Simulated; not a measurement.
**Where Ca_Ge (site 2) puts its levels in the gap of CaGe2O5 (C2/c)**

Charge states of Ca_Ge (site 2) in CaGe2O5 (C2/c), set against the band edges. Model: a cell of 64 host atoms with 1 Ge taken out and 1 Ca put in.

Program: an electronic-structure code. Level of theory: place-levels on PBEsol runs: charge-transition levels and formation energies with image-charge correction and potential alignment at the atomic sites. Results are calculated unless marked as measured.

## Step 1: Set-up

The cell holds 64 atoms: 9 Ca, 15 Ge and 40 O. Cell: a = 11.179 Å, b = 7.403 Å, c = 10.975 Å, α = 72.0°, β = 61.0°, γ = 69.0°. It derives from CaGe2O5 (space group C2/c). Nearest the centre at fractional (0.783, 0.467, 0.533): Ca12 at 0.00 Å, O39 at 1.76 Å, O36 at 1.76 Å, O48 at 1.76 Å, O44 at 1.76 Å, Ca8 at 3.13 Å, O63 at 3.25 Å, O59 at 3.25 Å.

Known beforehand: the electronic dielectric constant, principal values (3.73, 3.96, 3.98), and the static one, principal values (11.68, 12.05, 13.18), computed on the host (DFPT, PBEsol).

The cell's shortest repeat is 7.4 Å.

## Step 2: The runs of each charge state

A transition level is the Fermi level at which two charge states cost the same, so each charge needs its own total energy, at its own relaxed structure.

Each atom starts 0.03 Å or so off its site in a random direction: a symmetric start keeps its symmetry, and would miss off-centre moves and Jahn–Teller distortions. Forces are taken at one point at (¼, ¼, ¼). The cell holds 2 electrons more than the neutral one, with a uniform background that keeps it neutral on the whole.

One of the inputs; charge, spin and start change from state to state.

qm2.relax/input.yaml

```yaml
crystal:
  lattice:
    - [-2.72254084, 8.79742595, 6.33810309]
    - [3.8389234, 0.0, 6.33011158]
    - [6.56146424, 8.79742595, -0.00799151]
  atoms:
    - { symbol: Ca, position: [0.03970575, 0.71029425, 0.28970575] }
    - { symbol: Ca, position: [0.03970575, 0.71029425, 0.78970575] }
[... 1 atom line left out ...]
    - { symbol: Ca, position: [0.53970575, 0.21029425, 0.78970575] }
[... 1 atom line left out ...]
    - { symbol: Ca, position: [0.46029425, 0.78970575, 0.71029425] }
    - { symbol: Ca, position: [0.96029425, 0.28970575, 0.21029425] }
    - { symbol: Ca, position: [0.96029425, 0.28970575, 0.71029425] }
[... 3 atom lines left out ...]
    - { symbol: Ge, position: [0.78254757, 0.46745243, 0.53254757] }
[... 5 atom lines left out ...]
    - { symbol: Ge, position: [0.0, 0.0, 0.5] }
[... 1 atom line left out ...]
    - { symbol: Ge, position: [0.5, 0.5, 0.5] }
[... 2 atom lines left out ...]
    - { symbol: Ge, position: [0.75, 0.75, 0.25] }
    - { symbol: Ge, position: [0.75, 0.75, 0.75] }
[... 11 atom lines left out ...]
    - { symbol: O, position: [0.59829619, 0.50304504, 0.60412863] }
[... 2 atom lines left out ...]
    - { symbol: O, position: [0.85412863, 0.54453013, 0.34829619] }
[... 4 atom lines left out ...]
    - { symbol: O, position: [0.85253087, 0.21884899, 0.58873145] }
[... 3 atom lines left out ...]
    - { symbol: O, position: [0.83873145, 0.58988869, 0.60253087] }
[... 4 atom lines left out ...]
    - { symbol: O, position: [0.08943503, 0.16056497, 0.33943503] }
[... 1 atom line left out ...]
    - { symbol: O, position: [0.58943503, 0.66056497, 0.33943503] }
    - { symbol: O, position: [0.58943503, 0.66056497, 0.83943503] }
    - { symbol: O, position: [0.16126855, 0.41011131, 0.39746913] }
[... 1 atom line left out ...]
    - { symbol: O, position: [0.66126855, 0.91011131, 0.39746913] }
[... 3 atom lines left out ...]
    - { symbol: O, position: [0.64746913, 0.28115101, 0.41126855] }
    - { symbol: O, position: [0.64746913, 0.28115101, 0.91126855] }
  supercell: [1, 1, 1]
  defects: [{ substitution: { at: 11, symbol: Ca } }]
total_charge: -2
basis:
  ecutwfc: 420
  xc_grid: 2
hamiltonian:
  xc: pbesol
kpoints:
  mp_grid: { grid: [1, 1, 1], shift: [0.25, 0.25, 0.25] }
scf:
  occupations: { method: fixed }
  max_iter: 100
output:
  forces: true
  charged_corrections:
    epsilon: [[3.75, 0.0, 0.06], [0.0, 3.98, 0.0], [0.06, 0.0, 3.94]]
    static_epsilon: [[13.06, 0.0, -0.34], [0.0, 11.68, 0.0], [-0.34, 0.0, 12.17]]
relax:
  f_tol: 0.03
  max_steps: 80
  random_displacement: { amplitude: 0.03, seed: 3866 }
checkpoint:
  write: "../qm2.relax.run"
  compress: false
  write_wavefunctions: true
  write_every: 100000
```

Started as:

```
dft run input.yaml --threads 4 --pin off --max-ram 6594MiB --backend cpu --events-out ev --progress --plain --runs-dir out
```

Defect states can disperse in a cell of this size, so the energy is taken again at a 2×2×2 shifted mesh, on the relaxed structure.

The run of this state that the levels use, under PBEsol:

qm2.point/input.yaml

```yaml
crystal:
  checkpoint: "../qm2.relax.run"
  host: checkpoint
total_charge: -2
basis:
  ecutwfc: 420
  xc_grid: 2
hamiltonian:
  xc: pbesol
kpoints:
  mp_grid: { grid: [2, 2, 2], shift: [0.5, 0.5, 0.5] }
scf:
  occupations: { method: fermi_dirac, width: 0.01 }
  max_iter: 100
output:
  forces: true
  eigenvalues: true
  charged_corrections:
    epsilon: [[3.75, 0.0, 0.06], [0.0, 3.98, 0.0], [0.06, 0.0, 3.94]]
    static_epsilon: [[13.06, 0.0, -0.34], [0.0, 11.68, 0.0], [-0.34, 0.0, 12.17]]
    defect_position: [0.782545, 0.467455, 0.532545]
  eigenstates: { localisation: true }
  populations: true
  band_densities: [{ bands: [v1, v1] }, { bands: [c1, c1] }]
  write_density: true
  write_potential: true
  volumetric_format: npy
  elf: true
checkpoint:
  read: "../qm2.relax.run"
  write: "../qm2.point.run"
  compress: false
  write_wavefunctions: false
  write_every: 100000
```

Relaxations under PBEsol at one point at (¼, ¼, ¼); times on 4 threads of Arm Neoverse V2, shared host:

```tsv
charge	moment (μB)	occupations	outcome	steps	largest displacement against the far atoms (Å)	time
−2	0	fixed	converged	6	0.44	66 s
−1	1	fixed	converged	9	0.44	3.9 min
0	0	fixed	converged	15	0.89	2.8 min
```

Single points under PBEsol at a 2×2×2 shifted mesh; times on 4 threads of Arm Neoverse V2, shared host:

```tsv
charge	moment (μB)	occupations	outcome	time
−2	0	fermi-dirac	converged	72 s
−1	1	fermi-dirac	converged	2.6 min
0	0	fermi-dirac	converged	78 s
```

Distances (Å) from Ca12 to the nearest atoms after relaxation with PBEsol:

```tsv
charge	moment (μB)	1.	2.	3.	4.	5.	6.
−2	0	O 2.05	O 2.06	O 2.08	O 2.08	O 3.06	O 3.12
−1	1	O 2.05	O 2.06	O 2.10	O 2.11	O 3.11	Ca 3.14
0	0	O 2.06	O 2.08	O 2.17	O 2.23	O 3.01	Ca 3.05
```

## Step 3: place-levels, PBEsol

A charged cell interacts with its images and the background, and its potential has another zero than the host's. place-levels removes the first by a point-charge model, screened by the static dielectric constant since the ions have relaxed around the charge, and the second by comparing potentials at atoms far from the defect.

The host is a run of the defect-free crystal in the same cutoffs, grids and k-points, so that basis and sampling errors cancel in part in the differences. Chemical potentials are energies per atom of Ge (diamond) and Ca (fcc), run with the same functional and cutoff.

levels.point.yaml

```yaml
host:
  run: host.point.run
states: [qm2.point.run, qm1_M1.point.run, q0.point.run]
geometry_from:
  qm2.point.run: qm2.relax.run
  qm1_M1.point.run: qm1_M1.relax.run
  q0.point.run: q0.relax.run
  host.point.run: host.relax.run
chemical_potentials:
  Ge:
    energy: -4253.496485
    dataset: <sha256 of the dataset>
  Ca:
    energy: -1793.730512
    dataset: <sha256 of the dataset>
```

Started as:

```
dft place-levels levels.point.yaml -- --threads 4 --pin off --max-ram 6594MiB
```

Numbers of over 12 decimals in the logs are rounded to 6 here.

Log:

```text
[... repeated set-up lines and file paths are left out, and long positions are rounded to six places ...]
(0/-1) 0.982 eV above the valence edge, 1.713 eV under the conduction edge
(-1/-2) 1.276 eV above the valence edge, 1.419 eV under the conduction edge
formation energy of charge 0: +2.459 eV with the Fermi level at the valence edge
formation energy of charge -1: +3.441 eV with the Fermi level at the valence edge
formation energy of charge -2: +4.717 eV with the Fermi level at the valence edge
  edges by pbesol of host.levels_from (<dir>), its mesh sampled to repeats of 21.95 Å (the valence edge +0.037 eV and the conduction edge -0.498 eV from those of the host's own run), gap 2.695 eV; the host is sampled to repeats of 21.95 Å
  the defect's cells are sampled to repeats of 21.95 Å, like sampling
  charge 0: +0.000 eV for its dipole among its images, +0.390 omitted
  charge -1: -102404.8384 eV with its correction of +0.178 eV, at epsilon [[13.06, 0, -0.34], [0, 11.68, 0], [-0.34, 0, 12.17]], aligned at sites: +0.0038 eV, mean over 43 atomic sites at or beyond 3.70 Å from the defect at [0.7825, 0.4675, 0.5325], with [...]
  charge -2: -102395.7252 eV with its correction of +0.654 eV, at epsilon [[13.06, 0, -0.34], [0, 11.68, 0], [-0.34, 0, 12.17]], aligned at sites: +0.0357 eV, mean over 43 atomic sites at or beyond 3.70 Å from the defect at [0.7825, 0.4675, 0.5325], with [...]
  of states[2] (q0.point.run): its alignment with the host at atomic sites is doubtful: the mean over the far sites moves by -0.1884 eV from their farther parts to their nearer, more than 0.05 eV. [...]
  of states[1] (qm1_M1.point.run): how wide its charge is, is not read beside other atoms or cores, and a band state would take no correction. [...]
  of states[0] (qm2.point.run): how wide its charge is, is not read beside other atoms or cores, and a band state would take no correction. [...]
Finding the band edges on the unit cell
scf.lower_state_search is light: the run mostly follows only what its SCF or, in some runs, a test of equal spin channels shows. [...]
Engine: dft, aarch64-unknown-linux-gnu
Pseudopotentials: kind: paw
Pseudopotential: Ca, paw, valence charge 10, recommended cutoff 420 eV (normal), Ca.paw, content sha256 <sha256 of the dataset>
Pseudopotential: Ge, paw, valence charge 14, recommended cutoff 420 eV (normal), Ge.paw, content sha256 <sha256 of the dataset>
Pseudopotential: O, paw, valence charge 6, recommended cutoff 420 eV (normal), O.paw, content sha256 <sha256 of the dataset>
Functional definition: PBEsol
  name "PBEsol"
  cite "Perdew et al., Phys. Rev. Lett. 100, 136406 (2008) doi:10.1103/PhysRevLett.100.136406"
  cite "Perdew, Burke & Ernzerhof, Phys. Rev. Lett. 77, 3865 (1996) doi:10.1103/PhysRevLett.77.3865"
  parent pbesol
  exchange = pbesol_x
  correlation = pbesol_c
Crystal: 32 atoms, lattice volume = 365.669 Å³
Basis set: ecut = 420 eV, 7147 PW (Γ), exchange–correlation on 150×100×80 points (8 copies of the dense FFT grid, shifted against one another)
Bands: 168, of which v1, the nominal top of the filled ones, is band 136 counted from 1 (135 counted from 0)
Symmetry: 4 space group operations
Space group: C2/c (ITA 15), of the structure as read, at distance tolerance 7.2e-5 Å
k-points: 8 of 16
Non-local potential: Ca, projectors of the file, l = 0: 3, l = 1: 2, l = 2: 2
Non-local potential: Ge, projectors of the file, l = 0: 2, l = 1: 2, l = 2: 3, l = 3: 1
Non-local potential: O, projectors of the file, l = 0: 2, l = 1: 2, l = 2: 1
PAW form: soft (Blöchl's): semilocal exchange-correlation on the pseudo side does not see the compensation charge
PAW frozen core: Ca, regenerated for the run's functional, and the local potential with it (the file was generated under x = pbe(κ = 0.804, μ = 0.219515), c = pbe(β = 0.066725))
PAW frozen core: Ge, regenerated for the run's functional, and the local potential with it (the file was generated under x = pbe(κ = 0.804, μ = 0.219515), c = pbe(β = 0.066725))
PAW frozen core: O, regenerated for the run's functional, and the local potential with it (the file was generated under x = pbe(κ = 0.804, μ = 0.219515), c = pbe(β = 0.066725))
PAW one-centre angular grid: Ca, 110 points (default); XC on 64 Gauss nodes
PAW one-centre angular grid: Ge, 590 points (default); XC on 64 Gauss nodes
PAW one-centre angular grid: O, 110 points (default); XC on 64 Gauss nodes
Initial density: superposition of atomic densities (neutral atoms: chi_scale 0, normalization atom), corrected by the library's trained network
Initial wavefunctions: pseudopotential atomic-orbital guess
Functional: x = pbesol(κ = 0.804, μ = 0.123457), c = pbesol(β = 0.046)
SCF iter   1: F=—  HF=-52438.120691 eV  |F-HF|=—  |Δ(HF+E_count)|=         —  Δρ=1.49e-2  dr2=6.30e-1  ethr=1.77e-3  ⟨swp⟩=6.0  Hψ=5250  notcnv=0  defer=145
all-band conjugate gradients solve this SCF's bands
preconditioner: auto → Resta (q_TF=auto, 2.597 Å⁻¹)  ε∞=3.5  [insulator: Δε(μ)=3.124 eV  Ē_g=20.046 eV  σ=0.010 eV  W_gap=1.00  n_scr=110 (ndim 8)  ℏωp=31.6 eV  f_vac=0.029  D(μ)=0.00/eV (n_scr^D=0)  ε∞_Penn≈3.5]
SCF iter   2: F=—  HF=-52437.941115 eV  |F-HF|=—  |Δ(HF+E_count)|=   1.80e-1  Δρ=2.19e-3  dr2=7.45e-3  ethr=2.31e-4  ⟨swp⟩=2.0  Hψ=2122  notcnv=0  defer=203
SCF iter   3: F=—  HF=-52437.940859 eV  |F-HF|=—  |Δ(HF+E_count)|=   2.56e-4  Δρ=1.04e-3  dr2=2.37e-3  ethr=2.74e-6  ⟨swp⟩=2.0  Hψ=2250  notcnv=0  defer=203
SCF iter   4: F=—  HF=-52437.941427 eV  |F-HF|=—  |Δ(HF+E_count)|=   5.68e-4  Δρ=4.28e-4  dr2=4.48e-4  ethr=8.71e-7  ⟨swp⟩=2.2  Hψ=2270  notcnv=0  defer=203
SCF iter   5: F=—  HF=-52437.941373 eV  |F-HF|=—  |Δ(HF+E_count)|=   5.40e-5  Δρ=9.45e-5  dr2=3.33e-5  ethr=1.65e-7  ⟨swp⟩=2.2  Hψ=2216  notcnv=0  defer=203
SCF iter   6: F=—  HF=-52437.941355 eV  |F-HF|=—  |Δ(HF+E_count)|=   1.86e-5  Δρ=4.94e-5  dr2=7.32e-6  ethr=1.22e-8  ⟨swp⟩=2.5  Hψ=2100  notcnv=0  defer=203
SCF iter   7: F=—  HF=-52437.941355 eV  |F-HF|=—  |Δ(HF+E_count)|=   2.29e-7  Δρ=1.22e-5  dr2=4.56e-7  ethr=2.69e-9  ⟨swp⟩=2.0  Hψ=1746  notcnv=0  defer=203
SCF iter   8: F=-52437.941355 eV  HF=-52437.941355 eV  |F-HF|=1.78e-8  |Δ(HF+E_count)|=   4.20e-7  Δρ=2.64e-6  dr2=2.30e-8  ethr=3.68e-11  ⟨swp⟩=11.6  Hψ=5494  notcnv=0
SCF 1 converged in 8 iterations: F = -52437.941355 eV  dr2 = 2.30e-8
  greatest PAW one-centre occupation: 0.999 electrons in one spin orbital (limit 2), on the Ge atom at site 11 (counted from 0), in its partial waves of l = 2
NSCF: frozen V_eff on 112 k-points
NSCF: frozen V_eff on 112 k-points
[...]
SCF converged after 8 iterations
Free energy (F): -52437.941355 eV
Harris-Foulkes:  -52437.941355 eV  (|F-HF|=1.78e-8)
Internal energy: -52437.941355 eV  (E = F + TS)
E sigma→0 (E₀):  -52437.941355 eV
Fermi energy:    9.415400 eV
--- Per-component energies (eV) ---
  E_band       = -1572.740565
  E_kinetic    = 5525.206990
  E_local      = -28508.256727  (includes V_loc(G=0)·N_el)
  E_nonlocal   = 4643.487349
  E_hartree    = 11704.868276
  E_xc         = -2600.036758
  E_vxc        = -3072.040895  (∫ρ·V_xc dr)
  E_paw        = -22284.121850  (= ΣΔE_a)
  E_vpaw       = -3570.930371  (= ΣTr[D̂ρ^β])
  E_aug_tail   = 0.051311  (compensation charges beyond the density's cutoff)
  E_ewald      = -20927.664372
  E_core_change = 8.524425  (= ΣΔE_core)
  E_smearing   = -0.000000  (= −TS)
  E_closure    = 0.000000  (closes the sum)
  Σ components = -52437.941355   (vs F -52437.941355, Δ=0.00e0)
  [band-id]    e_kinetic+e_local+e_nonlocal+2·e_hartree+e_vxc+e_vpaw+e_augmentation_tail = -1572.745790   (vs E_band -1572.740565, Δ=-5.23e-3)
--- Band table (eV; the first three rows and the last of 8) ---
  k-point 0: bands = ["-29.7352", "-29.7347", "-29.7294", "-29.7292", [... 160 left out ...] "16.5949", "16.6869", "16.8482", "16.8623"]
  k-point 1: bands = ["-29.7349", "-29.7344", "-29.7296", "-29.7293", [... 160 left out ...] "16.5447", "16.7958", "16.8301", "16.8488"]
  [... further k-points left out ...]
  band table: 168 of 168 bands, residual norms ≤ 1.0e-3 eV; checked for missing levels (by up to 12 random probe vectors, on a GPU possibly others besides, in at most 1 round, or by a solve in the whole basis): settled at every k-point
Analysis tables were printed to stdout; those that stand in <dir> are files there too
```

It took 8.2 min on 4 threads of Arm Neoverse V2, shared host.

[end of part 1 of 2]

[Logs are printed without paths, hosts, clocks, repeated set-up lines and the standing remarks that a program may print on its own settings, such as how far it seeks lower states.]

[Hosts, paths, dates, database ids (printed as entryN), source tags and the programs' standing remarks are cut or masked in the printed files.]

[Where a table of states has a column of steps, it counts the stored structures, which are thinned; the runs took as many ionic steps or more.]

[A defect's name tells the site on which it was built; relaxed atoms can leave that site.]

[For some hosts the program warned that the k-mesh of the response run may be too coarse for force constants and the static dielectric constant; such warnings are not shown here.]
